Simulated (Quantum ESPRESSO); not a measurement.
# Angle-resolved view of the (001) face of In (6-atom slab), part 5 of 6

Wanted: the bands by layer, the work function or ionisation potential, and valence spectra of the (001) face of In (6-atom slab). Spin–orbit coupling is left out of the bands unless a step names it.

Quantum ESPRESSO 7.5; DFT, PBEsol, plane waves, ultrasoft GBRV pseudopotentials, scalar-relativistic.

So far, work function, upper face (eV): step 5 (planar potential and vacuum level) 3.94.

### Step 6. Projected DOS and spectra (continued)

Maxima picked by a test of local sharpness, so broad peaks and shoulders can be missing; peaks within 0.45 eV of a curve's cut are left out. Valence peaks, by row, the first 40 of 55 rows:

| photon energy (eV) | binding energy (eV) | height (% of the maximum within 13 eV) | main shell | its share (%) |
| --- | --- | --- | --- | --- |
| 21.2 | 8.761 | 11.24 | In 5p | 95.03 |
| 21.2 | 7.811 | 20.5 | In 5p | 96.56 |
| 21.2 | 6.961 | 26.98 | In 5p | 97.09 |
| 21.2 | 6.511 | 32.21 | In 5p | 97.15 |
| 21.2 | 6.161 | 28.83 | In 5p | 97.25 |
| 21.2 | 5.311 | 41.95 | In 5p | 97.13 |
| 21.2 | 4.411 | 36.6 | In 5p | 96.18 |
| 21.2 | 3.911 | 37.31 | In 5p | 96.29 |
| 21.2 | 3.761 | 37.34 | In 5p | 96.27 |
| 21.2 | 2.611 | 54.55 | In 5p | 98.23 |
| 21.2 | 1.511 | 84.01 | In 5p | 99.24 |
| 21.2 | 1.011 | 100 | In 5p | 99.5 |
| 21.2 | 0.5615 | 92.75 | In 5p | 99.31 |
| 60 | 14.46 | 43630 | In 4d | 100 |
| 60 | 9.211 | 11.93 | In 4d | 68.67 |
| 60 | 8.761 | 12.06 | In 4d | 63.63 |
| 60 | 7.861 | 14.03 | In 4d | 56.45 |
| 60 | 6.961 | 15.84 | In 4d | 55.1 |
| 60 | 6.511 | 18.85 | In 4d | 54.16 |
| 60 | 5.311 | 24.1 | In 4d | 52.8 |
| 60 | 4.411 | 26.42 | In 4d | 52.2 |
| 60 | 3.961 | 25.66 | In 4d | 51.47 |
| 60 | 3.711 | 25.04 | In 4d | 48.44 |
| 60 | 3.011 | 23.64 | In 5s | 44.45 |
| 60 | 1.561 | 20.25 | In 4d | 48.09 |
| 60 | 1.011 | 21.62 | In 4d | 52.29 |
| 60 | 0.5615 | 20.42 | In 4d | 48.86 |
| 1487 | 14.46 | 25632 | In 4d | 99.96 |
| 1487 | 8.211 | 41.58 | In 5s | 71.25 |
| 1487 | 7.861 | 49.48 | In 5s | 69.87 |
| 1487 | 6.961 | 57 | In 5s | 66.97 |
| 1487 | 6.511 | 66.41 | In 5s | 66.64 |
| 1487 | 6.161 | 58.08 | In 5s | 65.69 |
| 1487 | 5.311 | 86.48 | In 5s | 66.8 |
| 1487 | 4.411 | 93.57 | In 5s | 71.51 |
| 1487 | 3.961 | 93.08 | In 5s | 71.52 |
| 1487 | 3.711 | 93.12 | In 5s | 72.39 |
| 1487 | 2.961 | 100 | In 5s | 70.97 |
| 1487 | 1.611 | 82.08 | In 5p | 49.12 |
| 1487 | 1.011 | 81.37 | In 5p | 61.54 |

Table of broadened DOS, unweighted empty DOS by E, zero at the Fermi level; read off at these points:

| E (eV) | broadened DOS, unweighted empty DOS (states/eV/cell) |
| --- | --- |
| -0.94 | 2.4e-5 |
| -0.84 | 1.7e-4 |
| -0.64 | 0.00463 |
| -0.54 | 0.0182 |
| -0.44 | 0.0593 |
| -0.24 | 0.369 |
| -0.14 | 0.718 |
| -0.04 | 1.20 |
| 0.16 | 2.28 |
| 0.26 | 2.71 |
| 0.36 | 3.02 |
| 0.56 | 3.35 |
| 0.66 | 3.42 |
| 0.76 | 3.40 |
| 0.96 | 3.03 |
| 1.06 | 2.72 |
| 1.16 | 2.47 |
| 1.36 | 2.51 |
| 1.46 | 2.84 |
| 1.56 | 3.22 |
| 1.76 | 3.66 |
| 1.86 | 3.63 |

The spectra weight each projected shell by its atomic cross section (Dirac–Hartree–Slater) and angular factor, for unpolarised light with the analyser at 54.7° from the beam. Broadening, on top of any smearing of the DOS itself: a Gaussian of 0.2 eV and a Lorentzian of 0.05 eV plus 0 times the binding energy (full widths), Fermi edge at 300 K. Each atom is damped by exp[−depth/(λ cos θ)], θ = 30° from the normal, λ from the universal curve. Curves are cut 10 eV under the photon energy, above any shell that the free atom's threshold puts out of reach, or at the lower edge of the window: 11.2 eV at 21.2 eV, 15.3 eV at 60 eV, 15.3 eV at 1486.7 eV and 15.3 eV at 8047.8 eV. Dipole terms alone, which is rough above 3 keV; no background, satellites or final-state effects.

Share of each shell in the spectrum's area (%), by photon energy:

| shell | 21.2 eV | 60 eV | 1486.7 eV | 8047.8 eV |
| --- | --- | --- | --- | --- |
| In 4d | 0.0 | 99.7 | 96.6 | 79.4 |
| In 5s | 2.0 | 0.2 | 2.3 | 16.2 |
| In 5p | 98.0 | 0.1 | 1.2 | 4.5 |

At the Fermi level the DOS is 2.49 states/eV a cell, and on the broadened curves In 5p holds 75 % of the total there.

### Step 7. Bands by layer

The bands are solved at chosen points on the fixed potential, and their plane-wave coefficients give each state's share by layer.

Contents of bands.in:

```
&control
  calculation = 'bands'
  prefix = 'pes'
  outdir = './tmp'
  pseudo_dir = './pp'
  verbosity = 'high'
/
&system
  ibrav = 0
  nat = 6
  ntyp = 1
  ecutwfc = 40.0
  ecutrho = 200.0
  occupations = 'smearing'
  nbnd = 49
  smearing = 'fd'
  degauss = 0.00367
/
&electrons
  conv_thr = 3.6e-08
  mixing_beta = 0.3
  electron_maxstep = 120
  mixing_mode = 'local-TF'
  diago_full_acc = .true.
/
ATOMIC_SPECIES
In 114.8180 in_pbesol_v1.4.uspp.F.UPF
CELL_PARAMETERS angstrom
 3.250939850 0.000000000 0.000000000
 0.000000000 3.250939850 0.000000000
 0.000000000 0.000000000 28.368497640
ATOMIC_POSITIONS crystal
In 1.000000000 1.000000000 0.707221820
In 0.500000000 0.500000000 0.625563470
In 1.000000000 1.000000000 0.543599420
In 0.500000000 0.500000000 0.456400580
In 1.000000000 1.000000000 0.374436530
In 0.500000000 0.500000000 0.292778180
K_POINTS crystal
48
 0.50000000 0.50000000 0.00000000 1
 0.47500000 0.47500000 0.00000000 1
 0.45000000 0.45000000 0.00000000 1
 0.42500000 0.42500000 0.00000000 1
 0.40000000 0.40000000 0.00000000 1
 0.37500000 0.37500000 0.00000000 1
 ! [... 40 more points ...]
 0.50000000 0.42857143 0.00000000 1
 0.50000000 0.46428571 0.00000000 1
```

Command:

```sh
> OMP_NUM_THREADS=1 mpirun -n 4 pw.x -nk 4 -in bands.in > bands.out
```

The log of the run:

```text
[banner, memory and clock lines left out]
Program PWSCF v.7.5 starts

          URL

     Atomic positions and unit cell read from directory:
     ./tmp/pes.save/

     Message from routine setup:
     using ibrav=0 with symmetry is DISCOURAGED, use correct ibrav instead

     G-vector sticks info

     bravais-lattice index     =            0
     lattice parameter (alat)  =       6.1434  a.u.
     unit-cell volume          =    2023.2559 (a.u.)^3
     number of atoms/cell      =            6
     number of atomic types    =            1
     number of electrons       =        78.00
     number of Kohn-Sham states=           49
     kinetic-energy cutoff     =      40.0000  Ry
     charge density cutoff     =     200.0000  Ry
     Exchange-correlation= SLA  PW   PSX  PSC
                           (   1   4  10   8   0   0   0)

     celldm(1)=   6.143386  celldm(2)=   0.000000  celldm(3)=   0.000000
     celldm(4)=   0.000000  celldm(5)=   0.000000  celldm(6)=   0.000000

     crystal axes: (cart. coord. in units of alat)
               a(1) = (   1.000000   0.000000   0.000000 )
               a(2) = (   0.000000   1.000000   0.000000 )
               a(3) = (   0.000000   0.000000   8.726245 )

     reciprocal axes: (cart. coord. in units 2 pi/alat)
               b(1) = (  1.000000  0.000000  0.000000 )
               b(2) = (  0.000000  1.000000  0.000000 )
               b(3) = (  0.000000  0.000000  0.114597 )

     PseudoPot. # 1 for In read from file:
     ./pp/in_pbesol_v1.4.uspp.F.UPF
     Pseudo is Ultrasoft + core correction, Zval = 13.0
     Generated by new atomic code, or converted to UPF format
     Using radial grid of  889 points,  6 beta functions with:
                l(1) =   0
                l(2) =   0
                l(3) =   1
                l(4) =   1
                l(5) =   2
                l(6) =   2
     Q(r) pseudized with  6 coefficients,  rinner =    1.400   1.400   1.400
                                                       1.400   1.400

     atomic species   valence    mass     pseudopotential
     In               13.00   114.81800     In( 1.00)

     16 Sym. Ops., with inversion, found ( 8 have fractional translation)

                                    s                        frac. trans.

      isym =  1     identity

 cryst.   s( 1) = (     1          0          0      )
                  (     0          1          0      )
                  (     0          0          1      )

 cart.    s( 1) = (  1.0000000  0.0000000  0.0000000 )
                  (  0.0000000  1.0000000  0.0000000 )
                  (  0.0000000  0.0000000  1.0000000 )

      isym =  2     180 deg rotation - cart. axis [0,0,1]

 cryst.   s( 2) = (    -1          0          0      )
                  (     0         -1          0      )
                  (     0          0          1      )

 cart.    s( 2) = ( -1.0000000  0.0000000  0.0000000 )
                  (  0.0000000 -1.0000000  0.0000000 )
                  (  0.0000000  0.0000000  1.0000000 )

      isym =  3     180 deg rotation - cart. axis [0,1,0]

 cryst.   s( 3) = (    -1          0          0      )    f =(  0.5000000 )
                  (     0          1          0      )       (  0.5000000 )
                  (     0          0         -1      )       ( -0.0000000 )

 cart.    s( 3) = ( -1.0000000  0.0000000  0.0000000 )    f =(  0.5000000 )
                  (  0.0000000  1.0000000  0.0000000 )       (  0.5000000 )
                  (  0.0000000  0.0000000 -1.0000000 )       ( -0.0000000 )

      isym =  4     180 deg rotation - cart. axis [1,0,0]

 cryst.   s( 4) = (     1          0          0      )    f =(  0.5000000 )
                  (     0         -1          0      )       (  0.5000000 )
                  (     0          0         -1      )       ( -0.0000000 )

 cart.    s( 4) = (  1.0000000  0.0000000  0.0000000 )    f =(  0.5000000 )
                  (  0.0000000 -1.0000000  0.0000000 )       (  0.5000000 )
                  (  0.0000000  0.0000000 -1.0000000 )       ( -0.0000000 )

      isym =  5     180 deg rotation - cart. axis [1,1,0]

 cryst.   s( 5) = (     0          1          0      )    f =(  0.5000000 )
                  (     1          0          0      )       (  0.5000000 )
                  (     0          0         -1      )       ( -0.0000000 )

 cart.    s( 5) = (  0.0000000  1.0000000  0.0000000 )    f =(  0.5000000 )
                  (  1.0000000  0.0000000  0.0000000 )       (  0.5000000 )
                  (  0.0000000  0.0000000 -1.0000000 )       ( -0.0000000 )

      isym =  6     180 deg rotation - cart. axis [1,-1,0]

 cryst.   s( 6) = (     0         -1          0      )    f =(  0.5000000 )
                  (    -1          0          0      )       (  0.5000000 )
                  (     0          0         -1      )       ( -0.0000000 )

 cart.    s( 6) = (  0.0000000 -1.0000000  0.0000000 )    f =(  0.5000000 )
                  ( -1.0000000  0.0000000  0.0000000 )       (  0.5000000 )
                  (  0.0000000  0.0000000 -1.0000000 )       ( -0.0000000 )

      isym =  7      90 deg rotation - cart. axis [0,0,-1]

 cryst.   s( 7) = (     0         -1          0      )
                  (     1          0          0      )
                  (     0          0          1      )

 cart.    s( 7) = (  0.0000000  1.0000000  0.0000000 )
                  ( -1.0000000  0.0000000  0.0000000 )
                  (  0.0000000  0.0000000  1.0000000 )

      isym =  8      90 deg rotation - cart. axis [0,0,1]

 cryst.   s( 8) = (     0          1          0      )
                  (    -1          0          0      )
                  (     0          0          1      )

 cart.    s( 8) = (  0.0000000 -1.0000000  0.0000000 )
                  (  1.0000000  0.0000000  0.0000000 )
                  (  0.0000000  0.0000000  1.0000000 )

      isym =  9     inversion

 cryst.   s( 9) = (    -1          0          0      )    f =(  0.5000000 )
[...]
cart.    s( 9) = ( -1.0000000  0.0000000  0.0000000 )    f =(  0.5000000 )
[...]
isym = 10     inv. 180 deg rotation - cart. axis [0,0,1]

 cryst.   s(10) = (     1          0          0      )    f =(  0.5000000 )
[...]
cart.    s(10) = (  1.0000000  0.0000000  0.0000000 )    f =(  0.5000000 )
[...]
isym = 11     inv. 180 deg rotation - cart. axis [0,1,0]

 cryst.   s(11) = (     1          0          0      )
[...]
cart.    s(11) = (  1.0000000  0.0000000  0.0000000 )
[...]
isym = 12     inv. 180 deg rotation - cart. axis [1,0,0]

 cryst.   s(12) = (    -1          0          0      )
[...]
k(    2) = (   0.4750000   0.4750000   0.0000000), wk =   0.0416667
        k(    3) = (   0.4500000   0.4500000   0.0000000), wk =   0.0416667
        k(    4) = (   0.4250000   0.4250000   0.0000000), wk =   0.0416667
        k(    5) = (   0.4000000   0.4000000   0.0000000), wk =   0.0416667
        k(    6) = (   0.3750000   0.3750000   0.0000000), wk =   0.0416667
        k(    7) = (   0.3500000   0.3500000   0.0000000), wk =   0.0416667
        k(    8) = (   0.3250000   0.3250000   0.0000000), wk =   0.0416667
        k(    9) = (   0.3000000   0.3000000   0.0000000), wk =   0.0416667
        k(   10) = (   0.2750000   0.2750000   0.0000000), wk =   0.0416667
        k(   11) = (   0.2500000   0.2500000   0.0000000), wk =   0.0416667
        k(   12) = (   0.2250000   0.2250000   0.0000000), wk =   0.0416667
        k(   13) = (   0.2000000   0.2000000   0.0000000), wk =   0.0416667
        k(   14) = (   0.1750000   0.1750000   0.0000000), wk =   0.0416667
        k(   15) = (   0.1500000   0.1500000   0.0000000), wk =   0.0416667
        k(   16) = (   0.1250000   0.1250000   0.0000000), wk =   0.0416667
[...]
cryst. coord.
[...]
k(   41) = (   0.5000000   0.2142857   0.0000000), wk =   0.0416667
        k(   42) = (   0.5000000   0.2500000   0.0000000), wk =   0.0416667
        k(   43) = (   0.5000000   0.2857143   0.0000000), wk =   0.0416667
        k(   44) = (   0.5000000   0.3214286   0.0000000), wk =   0.0416667
        k(   45) = (   0.5000000   0.3571429   0.0000000), wk =   0.0416667
        k(   46) = (   0.5000000   0.3928571   0.0000000), wk =   0.0416667
        k(   47) = (   0.5000000   0.4285714   0.0000000), wk =   0.0416667
        k(   48) = (   0.5000000   0.4642857   0.0000000), wk =   0.0416667

     Dense  grid:    96641 G-vectors     FFT dimensions: (  30,  30, 243)

     Smooth grid:    69255 G-vectors     FFT dimensions: (  30,  30, 216)

     Dynamical RAM for                 wfc:       6.46 MB

     Dynamical RAM for     wfc (w. buffer):       6.46 MB

     Dynamical RAM for           str. fact:       1.47 MB

     Dynamical RAM for           local pot:       0.00 MB

     Dynamical RAM for          nlocal pot:      14.24 MB

     Dynamical RAM for                qrad:       1.14 MB

     Dynamical RAM for          rho,v,vnew:       9.43 MB

     Dynamical RAM for           G-vectors:       6.06 MB

     Dynamical RAM for          h,s,v(r/c):       0.44 MB

     Dynamical RAM for          <psi|beta>:       0.08 MB

     Dynamical RAM for                 psi:      12.93 MB

     Dynamical RAM for                hpsi:      12.93 MB

     Dynamical RAM for                spsi:      12.93 MB

     Dynamical RAM for      wfcinit/wfcrot:      12.98 MB

     Dynamical RAM for           addusdens:      71.89 MB

     The potential is recalculated from file :
     ./tmp/pes.save/charge-density

     negative rho (up, down):  1.119E-04 0.000E+00
     Starting wfcs are   54 randomized atomic wfcs

     Band Structure Calculation
     Davidson diagonalization with overlap

     Computing kpt #:     1  of    12 on this pool

     Computing kpt #:     2  of    12 on this pool

     Computing kpt #:     3  of    12 on this pool

     Computing kpt #:     4  of    12 on this pool

     Computing kpt #:     5  of    12 on this pool

     Computing kpt #:     6  of    12 on this pool

     Computing kpt #:     7  of    12 on this pool

     Computing kpt #:     8  of    12 on this pool

     Computing kpt #:     9  of    12 on this pool

     Computing kpt #:    10  of    12 on this pool

     Computing kpt #:    11  of    12 on this pool

     Computing kpt #:    12  of    12 on this pool

     ethr =  4.62E-11,  avg # of iterations = 37.6

     End of band structure calculation

          k = 0.5000 0.5000 0.0000 (  8688 PWs)   bands (ev):

   -11.4069 -11.4069 -11.3382 -11.3382 -11.3236 -11.3236 -11.2769 -11.2769
   -11.1874 -11.1874 -11.1742 -11.1742 -11.0454 -11.0454 -10.9249 -10.9249
   -10.8872 -10.8872 -10.8710 -10.8710 -10.8442 -10.8442 -10.8180 -10.8180
   -10.7565 -10.7565 -10.7516 -10.7516 -10.7118 -10.7118   1.3442   1.3442
     1.6697   1.6697   1.8431   1.8431   1.8589   1.8589   2.2033   2.2033
     2.9253   2.9253   4.0422   4.0422   5.3242   5.3242   5.5335   5.5335
     6.2250

          k = 0.4750 0.4750 0.0000 (  8702 PWs)   bands (ev):

   -11.4056 -11.4042 -11.3390 -11.3371 -11.3211 -11.3189 -11.2762 -11.2746
   -11.1865 -11.1852 -11.1735 -11.1706 -11.0457 -11.0452 -10.9279 -10.9257
   -10.8875 -10.8871 -10.8724 -10.8719 -10.8461 -10.8445 -10.8195 -10.8180
   -10.7605 -10.7600 -10.7554 -10.7552 -10.7156 -10.7155   0.7479   1.1385
     1.3685   1.6779   1.7777   1.8670   1.9264   2.0905   2.3017   2.5982
     2.9485   3.2219   3.9375   4.0650   5.0910   5.5498   5.5562   5.5585
     6.1248

          k = 0.4500 0.4500 0.0000 (  8706 PWs)   bands (ev):

   -11.4012 -11.3959 -11.3384 -11.3334 -11.3138 -11.3080 -11.2738 -11.2673
   -11.1824 -11.1787 -11.1715 -11.1609 -11.0461 -11.0446 -10.9359 -10.9279
   -10.8885 -10.8872 -10.8766 -10.8745 -10.8518 -10.8457 -10.8241 -10.8185
   -10.7728 -10.7707 -10.7661 -10.7657 -10.7268 -10.7266   0.0457   0.4466
[...]
6.0326

          k = 0.4250 0.4250 0.0000 (  8676 PWs)   bands (ev):

[...]
6.5007

          k = 0.4000 0.4000 0.0000 (  8668 PWs)   bands (ev):

[...]
6.8934

          k = 0.3750 0.3750 0.0000 (  8652 PWs)   bands (ev):

[...]
7.2835

          k = 0.3500 0.3500 0.0000 (  8661 PWs)   bands (ev):

[...]
7.3221

          k = 0.3250 0.3250 0.0000 (  8655 PWs)   bands (ev):

[...]
7.2800

          k = 0.3000 0.3000 0.0000 (  8649 PWs)   bands (ev):

[...]
7.9358

          k = 0.2750 0.2750 0.0000 (  8643 PWs)   bands (ev):

[...]
8.0215

          k = 0.2500 0.2500 0.0000 (  8629 PWs)   bands (ev):

[...]
7.7759

          k = 0.2250 0.2250 0.0000 (  8641 PWs)   bands (ev):

[...]
8.1068

          k = 0.2000 0.2000 0.0000 (  8623 PWs)   bands (ev):

[...]
8.3621

          k = 0.1750 0.1750 0.0000 (  8619 PWs)   bands (ev):

[...]
8.1182

          k = 0.1500 0.1500 0.0000 (  8609 PWs)   bands (ev):

[...]
8.0702

          k = 0.1250 0.1250 0.0000 (  8589 PWs)   bands (ev):

[...]
8.5975

[...]
k = 0.5000 0.2143 0.0000 (  8636 PWs)   bands (ev):

[...]
8.3745

          k = 0.5000 0.2500 0.0000 (  8638 PWs)   bands (ev):

[...]
7.6270

          k = 0.5000 0.2857 0.0000 (  8646 PWs)   bands (ev):

[...]
6.9125

          k = 0.5000 0.3214 0.0000 (  8646 PWs)   bands (ev):

[...]
6.9730

          k = 0.5000 0.3571 0.0000 (  8676 PWs)   bands (ev):

[...]
6.9811

          k = 0.5000 0.3929 0.0000 (  8696 PWs)   bands (ev):

[...]
6.5352

          k = 0.5000 0.4286 0.0000 (  8700 PWs)   bands (ev):

[...]
0.8700   0.8700   1.5543   1.5543   2.6508   2.6508   2.8892   2.8892
     3.0798   3.0798   4.2333   4.2333   4.9984   4.9984   5.9504   5.9504
     6.2848

          k = 0.5000 0.4643 0.0000 (  8716 PWs)   bands (ev):

   -11.4049 -11.4049 -11.3381 -11.3381 -11.3199 -11.3199 -11.2754 -11.2754
   -11.1859 -11.1859 -11.1721 -11.1721 -11.0454 -11.0454 -10.9269 -10.9269
   -10.8873 -10.8873 -10.8722 -10.8722 -10.8454 -10.8454 -10.8188 -10.8188
   -10.7603 -10.7603 -10.7554 -10.7554 -10.7157 -10.7157   0.9599   0.9599
     1.3470   1.3470   1.9481   1.9481   2.0906   2.0906   2.3919   2.3919
     3.0739   3.0739   4.0218   4.0218   5.2524   5.2524   5.6049   5.6049
     6.3350

     XML data file, pseudopotentials, collected wavefunctions

                                        0.00s GPU  (     452 calls)
```

Run time: 30 s. Hardware: 4 MPI ranks of AMD EPYC 9R45, shared host.

[end of part 5 of 6]

[Logs are printed without paths, hosts, clocks, repeated set-up lines and the standing remarks that a program may print on its own settings, such as how far it seeks lower states.]

[Hosts, paths, dates, database ids (printed as entryN), source tags and the programs' standing remarks are cut or masked in the printed files.]

[Maps of the electrostatic potential energy from the unnamed code leave out the sawtooth potential of an applied field or a dipole correction, so their vacuum need not be flat; work functions include it.]
